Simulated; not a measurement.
# ThCl4 (I4_1/amd): the host for defect calculations, part 2 of 3

Before any defect goes in: ThCl4 (I4_1/amd) at rest, and how it screens a charge.

Plane-wave PAW DFT, PBEsol; relaxation of the host's cell and atoms (the session's first sound run).

So far. Step 3 (Dielectric tensors of the host): The principal values of the electronic dielectric tensor are 3.65, 4.06 and 4.06. The principal values of the static dielectric tensor are 6.61, 11.69 and 11.69. The relaxed cell has a = 8.448, c = 7.497 Å (conventional setting).

### Step 4. Primitive cell on a dense mesh

A dense mesh gives the host's converged energy, against which the supercell's sampling is tested.

This step: plane-wave PAW DFT, PBEsol; single point of the host's primitive cell on a dense mesh.

The input, dense/input.yaml:

```yaml
crystal:
  lattice:
    - [-4.2238193255, 4.2238193255, 3.7485336042]
    - [4.2238193255, -4.2238193255, 3.7485336042]
    - [4.2238193255, 4.2238193255, -3.7485336042]
  atoms:
    - { symbol: Th, position: [0.75, 0.25, 0.5] }
    - { symbol: Th, position: [0.0, 0.0, 0.0] }
    - { symbol: Cl, position: [0.2413583748, 0.9268691302, 0.3144892446] }
    - { symbol: Cl, position: [0.6768691302, 0.8623798856, 0.1855107554] }
    - { symbol: Cl, position: [0.0731308698, 0.3876201144, 0.3144892446] }
    - { symbol: Cl, position: [0.5086416252, 0.3231308698, 0.1855107554] }
    - { symbol: Cl, position: [0.1376201144, 0.3231308698, 0.8144892446] }
    - { symbol: Cl, position: [0.0731308698, 0.7586416252, 0.6855107554] }
    - { symbol: Cl, position: [0.6123798856, 0.9268691302, 0.6855107554] }
    - { symbol: Cl, position: [0.6768691302, 0.4913583748, 0.8144892446] }
basis:
  ecutwfc: 420
  xc_grid: 2
hamiltonian:
  xc: pbesol
kpoints:
  mp_grid: { grid: [5, 5, 5] }
scf:
  occupations: { method: fermi_dirac, width: 0.01 }
  max_iter: 80
```

The run is started by

```console
dft run input.yaml --threads 4 --pin off --max-ram 7536MiB --backend cpu --events-out ev --progress --plain --runs-dir out
```

Numbers of over 12 decimals in the logs are rounded to 6 here.

The program printed:

```text
[...]
Crystal: 10 atoms, lattice volume = 267.505 Å³
Basis set: ecut = 420 eV, 5229 PW (Γ), exchange–correlation on 96×96×96 points (8 copies of the dense FFT grid, shifted against one another)
Bands: 50, of which v1, the nominal top of the filled ones, is band 40 counted from 1 (39 counted from 0)
Symmetry: 16 space group operations
[...]
k-points: 18 of 125
[...]
SCF iter   1: F=—  HF=-34620.372591 eV  |F-HF|=—  |Δ(HF+E_count)|=         —  Δρ=5.58e-3  dr2=1.04e-1  ethr=1.77e-3  ⟨swp⟩=5.3  Hψ=3388  notcnv=0
[...]
SCF iter   7: F=-34620.358332 eV  HF=-34620.358332 eV  |F-HF|=1.22e-8  |Δ(HF+E_count)|=   4.81e-7  Δρ=1.98e-6  dr2=1.24e-8  ethr=3.34e-10  ⟨swp⟩=2.2  Hψ=1678  notcnv=0
SCF 1 converged in 7 iterations: F = -34620.358332 eV  dr2 = 1.24e-8
[...]
SCF converged after 7 iterations
Free energy (F): -34620.358332 eV
[...]
Internal energy: -34620.358332 eV  (E = F + TS)
E sigma→0 (E₀):  -34620.358332 eV
Fermi energy:    6.036469 eV
[...]
```

Elapsed: 3.1 s, on 4 threads of Arm Neoverse V1, shared host; peak memory 0.73 GiB; 12 s of CPU time.

### Step 5. Self-consistent run

This step: plane-wave PAW DFT, PBEsol; single point of the defect-free supercell, a test of its k-points.

System of this step: ThCl4 (I4_1/amd). It takes space group I4_1/amd (No. 141, tetragonal). Conventional cell: a = 8.448 Å, b = 8.448 Å, c = 7.497 Å, α = 90.00°, β = 90.00°, γ = 90.00°. Nearest to Th lie 8 Cl at 2.71 to 2.89 Å. Nearest to Cl lie 2 Th at 2.71 to 2.89 Å. Farther neighbours and most contacts between anions are not listed.

The input, pristine.sampling/input.yaml:

```yaml
crystal:
  lattice:
    - [0.0, 8.4476386511, 7.4970672084]
    - [8.4476386511, 0.0, 7.4970672084]
    - [8.4476386511, 8.4476386511, 0.0]
  atoms:
    - { symbol: Th, position: [0.125, 0.625, 0.875] }
    - { symbol: Th, position: [0.375, 0.875, 0.125] }
    - { symbol: Th, position: [0.625, 0.125, 0.375] }
    - { symbol: Th, position: [0.875, 0.375, 0.625] }
    - { symbol: Th, position: [0.0, 0.0, 0.0] }
    - { symbol: Th, position: [0.25, 0.25, 0.25] }
    - { symbol: Th, position: [0.5, 0.5, 0.5] }
    - { symbol: Th, position: [0.75, 0.75, 0.75] }
    - { symbol: Cl, position: [0.1206791874, 0.8061899428, 0.1938100572] }
    - { symbol: Cl, position: [0.3706791874, 0.0561899428, 0.4438100572] }
    - { symbol: Cl, position: [0.6206791874, 0.3061899428, 0.6938100572] }
    - { symbol: Cl, position: [0.8706791874, 0.5561899428, 0.9438100572] }
    - { symbol: Cl, position: [0.2456791874, 0.4311899428, 0.7543208126] }
    - { symbol: Cl, position: [0.4956791874, 0.6811899428, 0.0043208126] }
    - { symbol: Cl, position: [0.7456791874, 0.9311899428, 0.2543208126] }
    - { symbol: Cl, position: [0.9956791874, 0.1811899428, 0.5043208126] }
    - { symbol: Cl, position: [0.1293208126, 0.4438100572, 0.3706791874] }
    - { symbol: Cl, position: [0.3793208126, 0.6938100572, 0.6206791874] }
    - { symbol: Cl, position: [0.6293208126, 0.9438100572, 0.8706791874] }
    - { symbol: Cl, position: [0.8793208126, 0.1938100572, 0.1206791874] }
    - { symbol: Cl, position: [0.0043208126, 0.8188100572, 0.6811899428] }
    - { symbol: Cl, position: [0.2543208126, 0.0688100572, 0.9311899428] }
    - { symbol: Cl, position: [0.5043208126, 0.3188100572, 0.1811899428] }
    - { symbol: Cl, position: [0.7543208126, 0.5688100572, 0.4311899428] }
    - { symbol: Cl, position: [0.0688100572, 0.2543208126, 0.7456791874] }
    - { symbol: Cl, position: [0.3188100572, 0.5043208126, 0.9956791874] }
    - { symbol: Cl, position: [0.5688100572, 0.7543208126, 0.2456791874] }
    - { symbol: Cl, position: [0.8188100572, 0.0043208126, 0.4956791874] }
    - { symbol: Cl, position: [0.1938100572, 0.8793208126, 0.8061899428] }
    - { symbol: Cl, position: [0.4438100572, 0.1293208126, 0.0561899428] }
    - { symbol: Cl, position: [0.6938100572, 0.3793208126, 0.3061899428] }
    - { symbol: Cl, position: [0.9438100572, 0.6293208126, 0.5561899428] }
    - { symbol: Cl, position: [0.0561899428, 0.3706791874, 0.1293208126] }
    - { symbol: Cl, position: [0.3061899428, 0.6206791874, 0.3793208126] }
    - { symbol: Cl, position: [0.5561899428, 0.8706791874, 0.6293208126] }
    - { symbol: Cl, position: [0.8061899428, 0.1206791874, 0.8793208126] }
    - { symbol: Cl, position: [0.1811899428, 0.9956791874, 0.3188100572] }
    - { symbol: Cl, position: [0.4311899428, 0.2456791874, 0.5688100572] }
    - { symbol: Cl, position: [0.6811899428, 0.4956791874, 0.8188100572] }
    - { symbol: Cl, position: [0.9311899428, 0.7456791874, 0.0688100572] }
basis:
  ecutwfc: 420
  xc_grid: 2
hamiltonian:
  xc: pbesol
kpoints:
  mp_grid: { grid: [1, 1, 1], shift: [0.25, 0.25, 0.25] }
scf:
  occupations: { method: fermi_dirac, width: 0.01 }
  max_iter: 80
```

The program printed:

```text
[...]
Crystal: 40 atoms, lattice volume = 1070.020 Å³
Basis set: ecut = 420 eV, 20853 PW (Γ), exchange–correlation on 160×160×160 points (8 copies of the dense FFT grid, shifted against one another)
Bands: 200, of which v1, the nominal top of the filled ones, is band 160 counted from 1 (159 counted from 0)
Symmetry: 16 space group operations
k-points: 1
[...]
SCF iter   1: F=—  HF=-138481.518295 eV  |F-HF|=—  |Δ(HF+E_count)|=         —  Δρ=5.59e-3  dr2=4.19e-1  ethr=1.77e-3  ⟨swp⟩=6.0  Hψ=746  notcnv=0
[...]
SCF iter   7: F=-138481.462606 eV  HF=-138481.462606 eV  |F-HF|=6.05e-8  |Δ(HF+E_count)|=   2.42e-6  Δρ=2.08e-6  dr2=6.59e-8  ethr=3.13e-10  ⟨swp⟩=2.0  Hψ=357  notcnv=0
SCF 1 converged in 7 iterations: F = -138481.462606 eV  dr2 = 6.59e-8
[...]
SCF converged after 7 iterations
Free energy (F): -138481.462606 eV
[...]
Internal energy: -138481.462606 eV  (E = F + TS)
E sigma→0 (E₀):  -138481.462606 eV
Fermi energy:    6.004336 eV
[...]
```

Wall time 5.1 s (4 threads); peak memory 1.5 GiB; 19 s of CPU time.

Numbers from this step:

* energy over dense mesh: -7.32e-4 eV/atom

### Step 6. Defect free supercell relaxed from its symmetric sites

This cell, the one that will hold the defects, is built from the relaxed host. Its coarser k-points can move the atoms a little, so it is relaxed from the symmetric sites, as the reference for the test of stability.

This step: plane-wave PAW DFT, PBEsol; relaxation of the defect-free supercell from its symmetric sites.

pristine.symmetric/input.yaml, as its differences from pristine.sampling/input.yaml of step 5:

```diff
@@ -56 +56,12 @@
   max_iter: 80
+output:
+  forces: true
+relax:
+  f_tol: 0.01
+  max_steps: 60
+  escape_saddle: false
+checkpoint:
+  write: "../pristine.symmetric.run"
+  compress: false
+  write_wavefunctions: false
+  write_every: 100000
```

The program printed:

```text
[...]
Crystal: 40 atoms, lattice volume = 1070.020 Å³
Basis set: ecut = 420 eV, 20853 PW (Γ), exchange–correlation on 160×160×160 points (8 copies of the dense FFT grid, shifted against one another)
Bands: 200, of which v1, the nominal top of the filled ones, is band 160 counted from 1 (159 counted from 0)
Symmetry: 16 space group operations
k-points: 1
[...]
SCF iter   1: F=—  HF=-138481.518295 eV  |F-HF|=—  |Δ(HF+E_count)|=         —  Δρ=5.59e-3  dr2=4.19e-1  ethr=1.77e-3  ⟨swp⟩=6.0  Hψ=746  notcnv=0
[...]
SCF iter   6: F=-138481.462606 eV  HF=-138481.462603 eV  |F-HF|=2.15e-6  |Δ(HF+E_count)|=   2.14e-5  Δρ=8.35e-6  dr2=1.35e-6  ethr=7.81e-10  ⟨swp⟩=4.0  Hψ=684  notcnv=0
SCF 1 converged in 6 iterations: F = -138481.462606 eV  dr2 = 1.35e-6
[...]
relax step   1: F+E_penalty+E_count = -138481.46260552 eV  Δ(F+E_penalty+E_count) = +0.000e0 eV  max|allowed force component| = 8.885e-3 eV/Å  Δτ_max = 0.0000 Å  (6 SCF iters, dr2 threshold 2.50e-6 eV, accepted)
[...]
SCF iter   3: F=-138481.462606 eV  HF=-138481.462606 eV  |F-HF|=1.68e-8  |Δ(HF+E_count)|=   1.32e-6  Δρ=9.15e-7  dr2=2.02e-8  ethr=3.13e-11  ⟨swp⟩=2.0  Hψ=684  notcnv=0
SCF 2 converged in 3 iterations: F = -138481.462606 eV  dr2 = 2.02e-8
relax step   2: F+E_penalty+E_count = -138481.46260596 eV  Δ(F+E_penalty+E_count) = -4.405e-7 eV  max|allowed force component| = 8.896e-3 eV/Å  Δτ_max = 0.0000 Å  (3 SCF iters, accepted)
SCF converged after 3 iterations
Free energy (F): -138481.462606 eV
[...]
Internal energy: -138481.462606 eV  (E = F + TS)
E sigma→0 (E₀):  -138481.462606 eV
Fermi energy:    6.004372 eV
[...]
--- Forces (eV/Å), atoms counted from 1 ---
  atom   1  Th     0.00889627    -0.00889627     0.00000000
  atom   2  Th     0.00889627    -0.00889627    -0.00000000
  atom   3  Th     0.00889627    -0.00889627    -0.00000000
  atom   4  Th     0.00889627    -0.00889627     0.00000000
  atom   5  Th    -0.00889627     0.00889627    -0.00000000
  atom   6  Th    -0.00889627     0.00889627    -0.00000000
  atom   7  Th    -0.00889627     0.00889627     0.00000000
  atom   8  Th    -0.00889627     0.00889627    -0.00000000
  atom   9  Cl    -0.00048790     0.00343420     0.00179689
  atom  10  Cl    -0.00048790     0.00343420     0.00179689
  atom  11  Cl    -0.00048790     0.00343420     0.00179689
  atom  12  Cl    -0.00048790     0.00343420     0.00179689
  atom  13  Cl    -0.00581090    -0.00058153    -0.00405441
  atom  14  Cl    -0.00581090    -0.00058153    -0.00405441
  atom  15  Cl    -0.00581090    -0.00058153    -0.00405441
  atom  16  Cl    -0.00581090    -0.00058153    -0.00405441
  atom  17  Cl     0.00581090     0.00058153     0.00405441
  atom  18  Cl     0.00581090     0.00058153     0.00405441
  atom  19  Cl     0.00581090     0.00058153     0.00405441
  atom  20  Cl     0.00581090     0.00058153     0.00405441
  atom  21  Cl     0.00048790    -0.00343420    -0.00179689
  atom  22  Cl     0.00048790    -0.00343420    -0.00179689
  atom  23  Cl     0.00048790    -0.00343420    -0.00179689
  atom  24  Cl     0.00048790    -0.00343420    -0.00179689
  atom  25  Cl     0.00058153     0.00581090     0.00405441
  atom  26  Cl     0.00058153     0.00581090     0.00405441
  atom  27  Cl     0.00058153     0.00581090     0.00405441
  atom  28  Cl     0.00058153     0.00581090     0.00405441
  atom  29  Cl    -0.00343420     0.00048790    -0.00179689
  atom  30  Cl    -0.00343420     0.00048790    -0.00179689
  atom  31  Cl    -0.00343420     0.00048790    -0.00179689
  atom  32  Cl    -0.00343420     0.00048790    -0.00179689
  atom  33  Cl    -0.00058153    -0.00581090    -0.00405441
  atom  34  Cl    -0.00058153    -0.00581090    -0.00405441
  atom  35  Cl    -0.00058153    -0.00581090    -0.00405441
  atom  36  Cl    -0.00058153    -0.00581090    -0.00405441
  atom  37  Cl     0.00343420    -0.00048790     0.00179689
  atom  38  Cl     0.00343420    -0.00048790     0.00179689
  atom  39  Cl     0.00343420    -0.00048790     0.00179689
  atom  40  Cl     0.00343420    -0.00048790     0.00179689
  max |Σ_I F_I| component: 5.26e-18 eV/Å
--- Relaxed structure (2 steps of the walk, 2 accepted, 0 SCFs on fresh bases) ---
  F+E_penalty+E_count = -138481.46260596 eV   max|allowed force component| = 8.896e-3 eV/Å
  atoms:
    - { symbol: Th, position: [0.125, 0.625000, 0.875000] }
    - { symbol: Th, position: [0.375, 0.875, 0.125000] }
    - { symbol: Th, position: [0.625000, 0.125000, 0.375000] }
    - { symbol: Th, position: [0.875, 0.375000, 0.625000] }
    - { symbol: Th, position: [0.0, 0.0, 0.0] }
    - { symbol: Th, position: [0.250000, 0.250000, 0.250000] }
    - { symbol: Th, position: [0.500000, 0.500000, 0.500000] }
    - { symbol: Th, position: [0.750000, 0.750000, 0.750000] }
    - { symbol: Cl, position: [0.120679, 0.806190, 0.1938100572] }
    - { symbol: Cl, position: [0.370679, 0.056190, 0.443810] }
    - { symbol: Cl, position: [0.6206791874, 0.306190, 0.693810] }
    - { symbol: Cl, position: [0.8706791874, 0.5561899428, 0.943810] }
    - { symbol: Cl, position: [0.245679, 0.431190, 0.754321] }
    - { symbol: Cl, position: [0.495679, 0.681190, 0.004321] }
    - { symbol: Cl, position: [0.745679, 0.931190, 0.254321] }
    - { symbol: Cl, position: [0.995679, 0.181190, 0.504321] }
    - { symbol: Cl, position: [0.129321, 0.443810, 0.370679] }
    - { symbol: Cl, position: [0.379321, 0.693810, 0.620679] }
    - { symbol: Cl, position: [0.6293208126, 0.9438100572, 0.870679] }
    - { symbol: Cl, position: [0.8793208126, 0.1938100572, 0.120679] }
    - { symbol: Cl, position: [0.004321, 0.818810, 0.681190] }
    - { symbol: Cl, position: [0.254321, 0.068810, 0.931190] }
    - { symbol: Cl, position: [0.5043208126, 0.318810, 0.181190] }
    - { symbol: Cl, position: [0.754321, 0.568810, 0.431190] }
    - { symbol: Cl, position: [0.068810, 0.254321, 0.745679] }
    - { symbol: Cl, position: [0.318810, 0.504321, 0.995679] }
    - { symbol: Cl, position: [0.568810, 0.754321, 0.245679] }
    - { symbol: Cl, position: [0.818810, 0.004321, 0.495679] }
    - { symbol: Cl, position: [0.193810, 0.879321, 0.806190] }
    - { symbol: Cl, position: [0.4438100572, 0.129321, 0.0561899428] }
    - { symbol: Cl, position: [0.693810, 0.379321, 0.3061899428] }
    - { symbol: Cl, position: [0.9438100572, 0.6293208126, 0.556190] }
    - { symbol: Cl, position: [0.056190, 0.370679, 0.1293208126] }
    - { symbol: Cl, position: [0.306190, 0.620679, 0.3793208126] }
    - { symbol: Cl, position: [0.5561899428, 0.8706791874, 0.629321] }
    - { symbol: Cl, position: [0.806190, 0.1206791874, 0.8793208126] }
    - { symbol: Cl, position: [0.1811899428, 0.9956791874, 0.3188100572] }
    - { symbol: Cl, position: [0.4311899428, 0.245679, 0.568810] }
    - { symbol: Cl, position: [0.681190, 0.495679, 0.8188100572] }
    - { symbol: Cl, position: [0.9311899428, 0.7456791874, 0.068810] }
```

Elapsed: 8.7 s, on 4 threads; peak memory 1.5 GiB; 33 s of CPU time.

No atom moved by 0.005 Å in the relaxation.

(Part 2 of 3 ends here.)

[Logs are printed without paths, hosts, clocks, repeated set-up lines and the standing remarks that a program may print on its own settings, such as how far it seeks lower states.]

[Hosts, paths, dates, database ids (printed as entryN), source tags and the programs' standing remarks are cut or masked in the printed files.]

[Runs of the host that timed out are not shown.]

[For some hosts the program warned that the k-mesh of the response run may be too coarse for force constants and the static dielectric constant; such warnings are not always shown.]
